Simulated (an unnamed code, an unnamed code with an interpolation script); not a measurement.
# G0W0 band structure of LuVO4 (I4_1/amd)

Aim: the G0W0 bands of LuVO4 (I4_1/amd) along the symmetry lines, with the gap off the mesh.

Calculated with the unnamed code; LDA, Wannier functions and G0W0, plane waves, PAW.

Report form: the programs' logs are mostly left out.

In doubt: one-shot GW on d or f shells is unsure (step 4), so the values of those runs are not to be relied on.

## (1) Set-up

The structure is tetragonal, space group I4_1/amd (No. 141). The conventional cell has a = 7.023 Å, b = 7.023 Å, c = 6.231 Å, α = 90.00°, β = 90.00°, γ = 90.00°. Lu has 8 O at 2.26 to 2.43 Å nearest. V has 4 O at 1.69 Å nearest. Nearest to O lie 1 V at 1.69 Å and 2 Lu at 2.26 to 2.43 Å. Farther neighbours and most contacts between anions are not listed.

The cell and positions come from the Crystallography Open Database and are kept as given unless a step says otherwise. Spin-orbit coupling is left out unless a step names it.

## (2) LDA bands

Levels along a band path, at the cheap level, show where the edges lie and whether the meshes to come will hold them.

This step: DFT, LDA, plane waves, PAW; PAW set soft_1.

input.yaml

```yaml
crystal:
  lattice:
    - [-3.5115, 3.5115, 3.11525]
    - [3.5115, -3.5115, 3.11525]
    - [3.5115, 3.5115, -3.11525]
  atoms:
    - { symbol: Lu, position: [0.75, 0.25, 0.5] }
    - { symbol: Lu, position: [0.0, 0.0, 0.0] }
    - { symbol: V, position: [0.5, 0.5, 0.0] }
    - { symbol: V, position: [0.25, 0.75, 0.5] }
    - { symbol: O, position: [0.5151, 0.3289, 0.1862] }
    - { symbol: O, position: [0.0789, 0.3927, 0.3138] }
    - { symbol: O, position: [0.1427, 0.3289, 0.8138] }
    - { symbol: O, position: [0.0789, 0.7651, 0.6862] }
    - { symbol: O, position: [0.2349, 0.9211, 0.3138] }
    - { symbol: O, position: [0.6711, 0.4849, 0.8138] }
    - { symbol: O, position: [0.6073, 0.9211, 0.6862] }
    - { symbol: O, position: [0.6711, 0.8573, 0.1862] }
kpoints:
  mp_grid: { grid: [4, 4, 4] }
  band_path:
    path:
      - [[0.0, 0.0, 0.0], [0.0, 0.0, 0.5], [-0.5, 0.5, 0.5], [0.0, 0.0, 0.0], [0.44676166, 0.44676166, -0.44676166]]
      - [[-0.44676166, 0.55323834, 0.44676166], [-0.5, 0.5, 0.5]]
      - [[0.0, 0.0, 0.5], [0.25, 0.25, 0.25], [0.0, 0.5, 0.0], [0.0, 0.0, 0.0]]
    npoints: 10
hamiltonian:
  xc: lda
  pseudopotentials: { kind: paw, paw: { folder: soft_1 }, xc_functional: pbe }
scf:
  occupations: { method: fermi_dirac, width: 0.02 }
  n_extra_bands: 81
output:
  eigenvalues: true
  fatbands: true
  write_density: true
  write_potential: true
  elf: true
  volumetric_format: npy
```

Launch:

```bash
dft run input.yaml --threads 4 --pin off --max-ram 18432MiB --backend cpu --events-out ev --progress --plain --runs-dir out
```

It took 45 s on 4 threads of Arm Neoverse V1, shared host; peak memory 1.3 GiB; 2.9 min of CPU time.

This step gave:

| Property | Result |
| --- | --- |
| filled bands | 62 |
| gap | 2.978 eV |
| valence top at | Γ |
| conduction bottom at | Γ |
| least direct gap | 2.978 eV |

The gap is direct, at Γ.

Electronic bands along the path, in eV, zero at the top of the highest nominally filled band:

```csv
point,band 59,band 60,band 61,band 62,band 63,band 64,band 65,band 66
Γ,-0.34,-0.32,-0.32,0.00,2.98,3.61,4.03,4.05
halfway,-0.52,-0.45,-0.29,-0.10,3.26,3.64,3.89,4.13
X,-0.70,-0.70,-0.27,-0.27,3.67,3.67,3.94,3.94
halfway,-0.66,-0.66,-0.42,-0.42,3.72,3.72,4.02,4.02
M,-0.65,-0.65,-0.53,-0.53,3.76,3.76,4.14,4.14
halfway,-0.64,-0.49,-0.37,-0.22,3.53,3.65,3.83,4.18
Γ,-0.34,-0.32,-0.32,0.00,2.98,3.61,4.03,4.05
halfway,-0.83,-0.18,-0.18,-0.13,3.65,3.78,3.89,3.98
Z,-0.74,-0.74,-0.45,-0.45,3.75,3.79,4.06,4.17
jump to Z0,-0.74,-0.74,-0.45,-0.45,3.75,3.79,4.06,4.17
halfway,-0.68,-0.68,-0.50,-0.50,3.75,3.77,4.10,4.16
M,-0.65,-0.65,-0.53,-0.53,3.76,3.76,4.14,4.14
jump to X,-0.70,-0.70,-0.27,-0.27,3.67,3.67,3.94,3.94
halfway,-0.79,-0.79,-0.28,-0.28,3.77,3.77,3.95,3.95
P,-0.90,-0.90,-0.30,-0.30,3.86,3.86,3.98,3.98
halfway,-0.81,-0.55,-0.39,-0.18,3.84,3.87,3.89,3.99
N,-0.76,-0.71,-0.19,-0.16,3.81,3.83,3.89,3.97
halfway,-0.50,-0.36,-0.25,-0.05,3.35,3.69,3.98,4.03
Γ,-0.34,-0.32,-0.32,0.00,2.98,3.61,4.03,4.05
```

Valence density in the ac plane of the conventional cell at fractional y = 0.000, with atoms of Lu and V and O within 0.2 Å of it. It is the smooth field of the valence electrons, not physical close to the nuclei.

Ten steps, logarithmic in the rise over the least value, from '_' (0 e/Å³) to '@' (40 e/Å³), each cell a mean:
```
@@##--....::::::..____....::::..__::++%%
++==::________....::::::..________..--++
::......______..--****++::______........
__..::::::....::++%%@@##--....::--::..__
__..--++++--..::++@@@@##--..::==++==::..
..::==****==....--****++::..--++**++--..
==----++==--..__..::--::____::==++==--==
##++--::::..__________________..::::==**
##**--..__________________________..==##
**==..____________....______________--++
::..____________..----::____________..::
..____________..--****++::______________
____________....==####**--..____________
..______..::----==****++----::..________
--::....::==++==--------==++++--..__..--
##++::..--++**++--....::==****==::..==##
@@##==..::==++==::..__..--++++--..::**@@
```
Columns run along a (7.0 Å), rows up along c (6.2 Å), edges of the conventional cell, whose origin can differ from the input's. Atoms in or near the plane, at fractional coordinates: Lu at (0.50, 0.75), Lu at (0.00, 0.00), V at (0.00, 0.50), V at (0.50, 0.25), O at (0.31, 0.08), O at (0.69, 0.08), O at (0.81, 0.67), O at (0.19, 0.67).

ELF in the ac plane of the conventional cell at fractional y = 0.000, with atoms of Lu and V and O within 0.2 Å of it. It is the smooth field of the valence electrons, not physical close to the nuclei.

Ten even steps from '0' (0.02) to '9' (0.84), each cell a mean:
```
99613787410268861399
97300222244212210158
32233102699840134212
03798623999961489851
16988943999962797883
15856952699843885772
43788951245312898854
86478730000001588547
87324200011000133268
76200000011000000047
21000000133200000012
10000001578720100001
00002442688733530000
10016886477547873000
64128978533377895135
99438857721585695279
89627989831698894399
```
Columns run along a (7.0 Å), rows up along c (6.2 Å), edges of the conventional cell, whose origin can differ from the input's. Atoms in or near the plane, at fractional coordinates: Lu at (0.50, 0.75), Lu at (0.00, 0.00), V at (0.00, 0.50), V at (0.50, 0.25), O at (0.31, 0.08), O at (0.69, 0.08), O at (0.81, 0.67), O at (0.19, 0.67).

## (3) Wannier functions (Lu:4f O:2p V:3d) on 8×8×8

Localised functions give a small Hamiltonian that interpolates between mesh points at no cost.

This step: maximally localised Wannier functions, LDA, plane waves, PAW; PAW set soft_1.

input.yaml, the sections that differ from step 2:

```yaml
kpoints:
  mp_grid: { grid: [4, 4, 4] }
scf:
  occupations: { method: fixed }
  n_extra_bands: 81
output:
  wannier:
    kmesh: [8, 8, 8]
    projections:
      - { species: Lu, l: f, shell: 4 }
      - { species: O, l: p, shell: 2 }
      - { species: V, l: d, shell: 3 }
    minimise: true
    write_hr: true
    seedname: w
    conv_tol: 1.0e-06
    max_iter: 20000
    stability_check: false
    disentanglement:
      window: [2.63, 15.86]
      frozen_window: [2.63, 12.86]
      conv_tol: 1.0e-08
# crystal, hamiltonian: as in step 2
```

The job ended after 8.2 min (4 threads; peak memory 5.3 GiB; 29 min of CPU time).

Numbers from this step:

```
gauge-invariant spread     : 35.95 Å²
diagonal spread            : 0.006098 Å²
off-diagonal spread        : 1.128 Å²
total spread               : 37.08 Å²
least projectability       : 0.6422
localisation steps         : 2265
disentanglement steps      : 86
r.m.s. interpolation error : 7.25e-5 eV
r.m.s. error near the gap  : 8.18e-5 eV
```

Near the gap the model misses directly solved bands by 0.1 meV r.m.s. and by 1 meV at most in the window tested. This tests the starting bands, not the corrections carried with them.

Wannier functions, by row, the first 40 of 48 rows:

```csv
function,x (Å),y (Å),z (Å),spread (Å²),nearest atom,distance (Å)
1,0,3.511,1.558,0.199,Lu1,0
2,0,3.511,1.552,0.2,Lu1,0.005
3,0,3.512,1.563,0.2,Lu1,0.005
4,0,3.511,1.558,0.2,Lu1,0
5,0,3.512,1.558,0.197,Lu1,0
6,0,3.512,1.557,0.2,Lu1,0
7,0,3.511,1.558,0.2,Lu1,0
8,0,0,0,0.199,Lu2,0
9,0,0,0.005,0.2,Lu2,0.005
10,0,0,-0.005,0.2,Lu2,0.005
11,0,0,0,0.2,Lu2,0
12,0,0,0,0.197,Lu2,0
13,0,0,0,0.2,Lu2,0
14,0,0,0,0.2,Lu2,0
15,0,1.284,1.967,0.949,O5,0.086
16,0,1.347,2.026,0.855,O5,0.046
17,0,1.442,2.011,1.064,O5,0.139
18,2.228,0,0.409,0.949,O6,0.086
19,2.07,0,0.453,1.064,O6,0.139
20,2.164,0,0.469,0.855,O6,0.046
21,3.511,2.228,-1.148,0.949,O7,0.086
22,3.511,2.164,-1.089,0.855,O7,0.046
23,3.512,2.07,-1.105,1.064,O7,0.139
24,4.795,0,0.409,0.949,O8,0.086
25,4.953,0,0.453,1.064,O8,0.139
26,4.859,0,0.469,0.855,O8,0.046
27,3.511,-1.284,2.706,0.949,O9,0.086
28,3.512,-1.347,2.647,0.855,O9,0.046
29,3.511,-1.442,2.662,1.064,O9,0.139
30,2.228,3.512,1.148,0.949,O10,0.086
31,2.07,3.511,1.105,1.064,O10,0.139
32,2.164,3.511,1.089,0.855,O10,0.046
33,3.512,1.284,2.706,0.949,O11,0.086
34,3.511,1.347,2.647,0.855,O11,0.046
35,3.512,1.442,2.662,1.064,O11,0.139
36,1.284,0,4.264,0.949,O12,0.086
37,1.442,0,4.22,1.064,O12,0.139
38,1.347,0,4.204,0.855,O12,0.046
39,0,0,3.115,0.843,V3,0
40,0,0,3.013,1.416,V3,0.102
```

Frozen up to 5.38 eV; above it the model need not follow the bands. Electronic bands along the path, in eV, zero at the valence-band top:

(Unchanged from step 2.)

The same for Kohn-Sham, solved directly:

```csv
point,band 59,band 60,band 61,band 62,band 63,band 64,band 65,band 66
Γ,-0.34,-0.32,-0.32,0.00,2.98,3.61,4.03,4.05
X,-0.70,-0.70,-0.27,-0.27,3.67,3.67,3.94,3.94
M,-0.65,-0.65,-0.53,-0.53,3.76,3.76,4.14,4.14
Γ,-0.34,-0.32,-0.32,0.00,2.98,3.61,4.03,4.05
Z,-0.74,-0.74,-0.45,-0.45,3.75,3.79,4.06,4.17
Z0,-0.74,-0.74,-0.45,-0.45,3.75,3.79,4.06,4.17
M,-0.65,-0.65,-0.53,-0.53,3.76,3.76,4.14,4.14
X,-0.70,-0.70,-0.27,-0.27,3.67,3.67,3.94,3.94
P,-0.90,-0.90,-0.30,-0.30,3.86,3.86,3.98,3.98
N,-0.76,-0.71,-0.19,-0.16,3.81,3.83,3.89,3.97
Γ,-0.34,-0.32,-0.32,0.00,2.98,3.61,4.03,4.05
```

## (4) G0W0 at every point of the mesh: 4×4×4 mesh, 640 empty bands, screening to 150 eV, PAW set soft_1 files

Now the one-shot GW correction: screening in the RPA, then the self-energy of the levels asked for.

This step: G0W0 on LDA, plane waves, PAW; PAW set soft_1.

input.yaml, the sections that differ from step 3:

```yaml
scf:
  occupations: { method: fixed }
gw:
  n_empty_bands: 640
  ecut_chi: 150.0
  qp_bands: [v38, c8]
  screening: { model: contour_deformation }
# crystal, kpoints, hamiltonian: as in step 3
# output: removed
```

Run time: 85 min. Hardware: 4 threads; peak memory 3.5 GiB; 5.6 h of CPU time.

This step gave:

| Quantity | Value |
| --- | --- |
| bands summed | 702 |
| RPA ε∞ on this mesh (eigenvalues) | 4.016, 4.016, 4.739 |
| plane waves in the screening matrix | 643 |
| q-points in the mesh | 64 |
| G0W0 gap on the mesh | 5.244 eV |
| k of the valence top | 0, 0, 0 |
| k of the conduction bottom | 0, 0, 0 |
| starting gap on the mesh | 2.978 eV |
| Z at the valence top | 0.7354 |
| Z at the conduction bottom | 0.7562 |
| least direct G0W0 gap on the computed points | 5.244 eV |

The gap on the mesh goes from 2.98 eV to 5.24 eV, a correction of +2.27 eV. Between the two edge states, bare exchange in place of the xc potential would open the gap by 12.54 eV, and correlation takes back 10.27 eV.

## (5) Interpolating the corrections

A script adds the corrections, carried to the Wannier functions and back, to the LDA levels, along the path and on a 13×13×13 mesh.

```
G0W0 gap over the zone     : 5.214 eV
conduction bottom at       : Γ
starting gap over the zone : 2.978 eV
least direct G0W0 gap      : 5.244 eV
G0W0 gap on the mesh       : 5.244 eV
valence width, start       : 4.704 eV
valence width, G0W0        : 4.640 eV
gap by a rigid shift       : 5.244 eV
```

Levels solved directly plus the interpolated quasiparticle correction. Limits: finite bands, cutoff and mesh; no spin polarisation; no spin-orbit coupling. The quasiparticle bands at the labelled points (eV, zero at the valence-band top of each set):

```csv
point,band 59,band 60,band 61,band 62,band 63,band 64,band 65,band 66
Γ,-0.48,-0.47,-0.47,-0.03,5.21,6.02,6.34,6.38
halfway,-0.70,-0.64,-0.46,-0.18,5.50,6.03,6.22,6.45
X,-0.97,-0.97,-0.44,-0.44,6.00,6.00,6.24,6.24
halfway,-1.00,-1.00,-0.66,-0.66,6.08,6.08,6.33,6.33
M,-1.06,-1.06,-0.76,-0.76,6.13,6.13,6.46,6.46
halfway,-0.84,-0.75,-0.57,-0.35,5.78,6.04,6.16,6.51
Γ,-0.48,-0.47,-0.47,-0.03,5.21,6.02,6.34,6.38
halfway,-1.00,-0.26,-0.26,-0.18,5.92,6.16,6.18,6.32
Z,-1.07,-1.02,-0.70,-0.70,6.13,6.18,6.37,6.51
jump to Z0,-1.07,-1.02,-0.70,-0.70,6.13,6.18,6.37,6.51
halfway,-1.06,-1.06,-0.75,-0.75,6.12,6.15,6.42,6.49
M,-1.06,-1.06,-0.76,-0.76,6.13,6.13,6.46,6.46
jump to X,-0.97,-0.97,-0.44,-0.44,6.00,6.00,6.24,6.24
halfway,-1.05,-1.05,-0.45,-0.45,6.08,6.08,6.27,6.27
P,-1.12,-1.12,-0.42,-0.42,6.20,6.20,6.29,6.29
halfway,-1.07,-0.71,-0.51,-0.26,6.18,6.19,6.23,6.28
N,-1.03,-0.95,-0.24,-0.24,6.11,6.19,6.23,6.26
halfway,-0.68,-0.50,-0.35,-0.10,5.60,6.07,6.32,6.33
Γ,-0.48,-0.47,-0.47,-0.03,5.21,6.02,6.34,6.38
```

The same for LDA:

(Unchanged from step 3.)

Minima of the lowest conduction band, from levels solved directly at the displaced points, plus the interpolated correction; masses are left empty at degenerate points, on flat bands and where the interpolated correction rules the curvature; G0W0 masses are rough. Conduction valleys, by row:

```csv
point,k (reciprocal lattice),valleys in the zone,G0W0 level above the valence top (eV),LDA level above the valence top (eV),G0W0 principal masses (m_e),LDA principal masses (m_e)
Γ,0.000 0.000 0.000,1,5.214,2.978,0.851 1.412 1.412,0.831 1.169 1.169
```

Second differences of levels solved directly at the displaced points, plus the interpolated correction, at the quasiparticle band edges; no spin-orbit coupling; left empty where the band is flat or the interpolated correction rules the curvature. Effective masses, by row:

```csv
carrier,point,Cartesian direction,band,LDA mass (m_e),G0W0 mass (m_e)
electron,Γ,100,63,1.158,1.398
electron,Γ,010,63,1.158,1.398
electron,Γ,001,63,0.83,0.85
electron,Γ,110,63,1.158,1.398
electron,Γ,111,63,1.023,1.15
```

Corrections by starting level (eV, on the run's own energy scale, so only their differences matter):

```csv
start,correction
-4.70,−0.47
-3.90,−0.45
-3.61,−0.55
-3.25,−0.53
-2.85,−0.94
-2.48,−1.12
-2.23,−1.20
-1.76,−1.94
-1.35,−1.41
-1.04,−0.81
-0.76,−0.88
-0.32,−0.68
-0.18,−0.59
3.27,+1.70
3.67,+1.80
3.95,+1.81
5.00,+1.75
5.59,+1.79
```

## (6) LDA+SOC bands, for comparison

Spin-orbit coupling can split or shift the edges; a non-collinear run measures by how much.

This step: DFT, LDA with spin-orbit coupling, plane waves, PAW; PAW set soft_1.

input.yaml, as its differences from that of step 4:

```diff
@@ -20,11 +20,18 @@
   mp_grid: { grid: [4, 4, 4] }
+  band_path:
+    path:
+      - [[0.0, 0.0, 0.0], [0.0, 0.0, 0.5], [-0.5, 0.5, 0.5], [0.0, 0.0, 0.0], [0.44676166, 0.44676166, -0.44676166]]
+      - [[-0.44676166, 0.55323834, 0.44676166], [-0.5, 0.5, 0.5]]
+      - [[0.0, 0.0, 0.5], [0.25, 0.25, 0.25], [0.0, 0.5, 0.0], [0.0, 0.0, 0.0]]
+    npoints: 10
 hamiltonian:
   xc: lda
-  pseudopotentials: { kind: paw, paw: { folder: soft_1 }, xc_functional: pbe }
+  pseudopotentials: { kind: paw_fr, paw: { folder: soft_1 }, xc_functional: pbe }
 scf:
-  occupations: { method: fixed }
-gw:
-  n_empty_bands: 640
-  ecut_chi: 150.0
-  qp_bands: [v38, c8]
-  screening: { model: contour_deformation }
+  occupations: { method: fermi_dirac, width: 0.02 }
+  n_extra_bands: 16
+magnetization:
+  noncollinear: true
+  spin_orbit: true
+output:
+  eigenvalues: true
```

Wall time 2.7 min (4 threads); peak memory 2.6 GiB; 11 min of CPU time.

Numbers from this step:

| Quantity | Value |
| --- | --- |
| filled bands | 124 |
| gap | 2.978 eV |
| valence top at | k = Γ |
| conduction bottom at | k = Γ |
| least direct gap | 2.978 eV |

The gap is that of LDA.

## (7) Summary of results

| Property | Result |
| --- | --- |
| LDA gap | 2.98 eV |
| G0W0 gap over the zone | 5.21 eV, indirect |
| least direct G0W0 gap, in the model | 5.24 eV |
| with the spin-orbit change | 5.21 eV |
| GW settings | 4×4×4 mesh, 640 empty bands, screening to 150 eV, PAW set soft_1 files |
| known limits | not at the basis limit; no spin polarisation; no spin-orbit coupling |

The Wannier model follows the LDA bands to under 1 meV r.m.s. near the gap. The G0W0 gap over the zone is 5.21 eV, indirect, from k = (0.080, 0.080, -0.080) to Γ; on the mesh alone it is 5.24 eV, and a rigid shift of the LDA bands would give 5.24 eV. The valence width in the model goes from 4.70 eV to 4.64 eV. At the band edge the lightest electron mass is 0.83 m_e at the start and 0.85 m_e in G0W0; the G0W0 masses rest on corrections from the 4×4×4 mesh alone and are rough. LDA+SOC gives a gap of 2.98 eV on the same path, a spin-orbit change of +0.0002 eV that would bring the G0W0 gap to 5.21 eV. Bands and cutoff are finite, so the gap is not at the basis limit. The miss can reach some tenths of an eV and take either sign; the mesh is an error of its own. Above the frozen window of the model the interpolated levels need not meet the computed ones, even at points of the mesh. The runs have no spin polarisation. For a closed low-spin shell that is the natural state; where a d or f shell is open it is a constraint, and the gap is then not the crystal's own.

[Paths, hosts, dates, memory and timing lines, banners, echoed tables and standing remarks are left out of the program output.]

[Logs are printed without paths, hosts, clocks, repeated set-up lines and the standing remarks that a program may print on its own settings, such as how far it seeks lower states.]

[Runs of the session that timed out or met a known fault of the program may be left out.]

[Hosts, paths, dates, database ids (printed as entryN), source tags and the programs' standing remarks are cut or masked in the printed files.]
